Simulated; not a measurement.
The system is EuAl2Ge2, space group P-3m1.

```
Eu Al Ge
1.0
     4.21400    0.00000    0.00000
    -2.10700    3.64943    0.00000
     0.00000    0.00000    7.32000
Eu Al Ge
1 2 2
Direct
  0.00000 0.00000 0.00000
  0.33333 0.66667 0.63830
  0.66667 0.33333 0.36170
  0.33333 0.66667 0.26840
  0.66667 0.33333 0.73160
```

Computed with an electronic-structure code: LDA with U = 6 eV on Eu f; plane-wave spin-polarised DFT, collinear, default PAW files, self-consistent single point. Settings: cutoff 420 eV, 12×12×6 k-mesh, Fermi-Dirac occupations, smearing width 0.1 eV, search for lower states off, initial order ferro +, supercell matrix ([1, 0, 0], [0, 1, 0], [0, 0, 1]), start orbitals atoms, PAW set soft 2, starting moments 7 0 0 0 0 μB. The run is spin-polarised. Functional: LDA with U = 6 eV on Eu f. The cell is a database entry; whether it is the phase that this substance takes at low temperature was not checked, so the results belong to this structure alone. The program's own search for lower states was off in the run that this rests on. The 4f shell is half filled, so it carries no orbital moment to first order.

Predict the site moment.

By Hund's rule a half-filled 4f shell holds seven parallel spins, so Eu carries about 7 μB. The site moments add up to 6.84 μB, near the cell's 7.01 μB; the rest lies between the atoms. Symmetry leaves 3 kinds of site among the 5 atoms, and equivalent atoms carry values of equal size. Of the site moment by atom, the largest in size is 6.90 μB, on Eu1.

Site moment by atom:

```csv
atom,site moment (μB)
Eu1,6.90
Al2,-0.01
Al3,-0.01
Ge4,-0.02
Ge5,-0.02
```

Cost of the run (SCF, LDA+U, spin-polarised, EuAl2Ge2, 5 atoms, k-mesh 12×12×6, cutoff 420 eV): 18 s of wall time on 4 threads of Arm Neoverse V2, shared host.

[Logs and program files are shortened in this print: banners, set-up blocks, solver, clock and traceback lines can be left out without a mark of their own.]

[Logs are printed without paths, hosts, clocks, repeated set-up lines and the standing remarks that a program may print on its own settings, such as how far it seeks lower states.]

[Hosts, paths, dates, database ids (printed as entryN), source tags and the programs' standing remarks are cut or masked in the printed files.]

[Where a cell is said to come from a database of computed structures, the database is the Materials Project.]
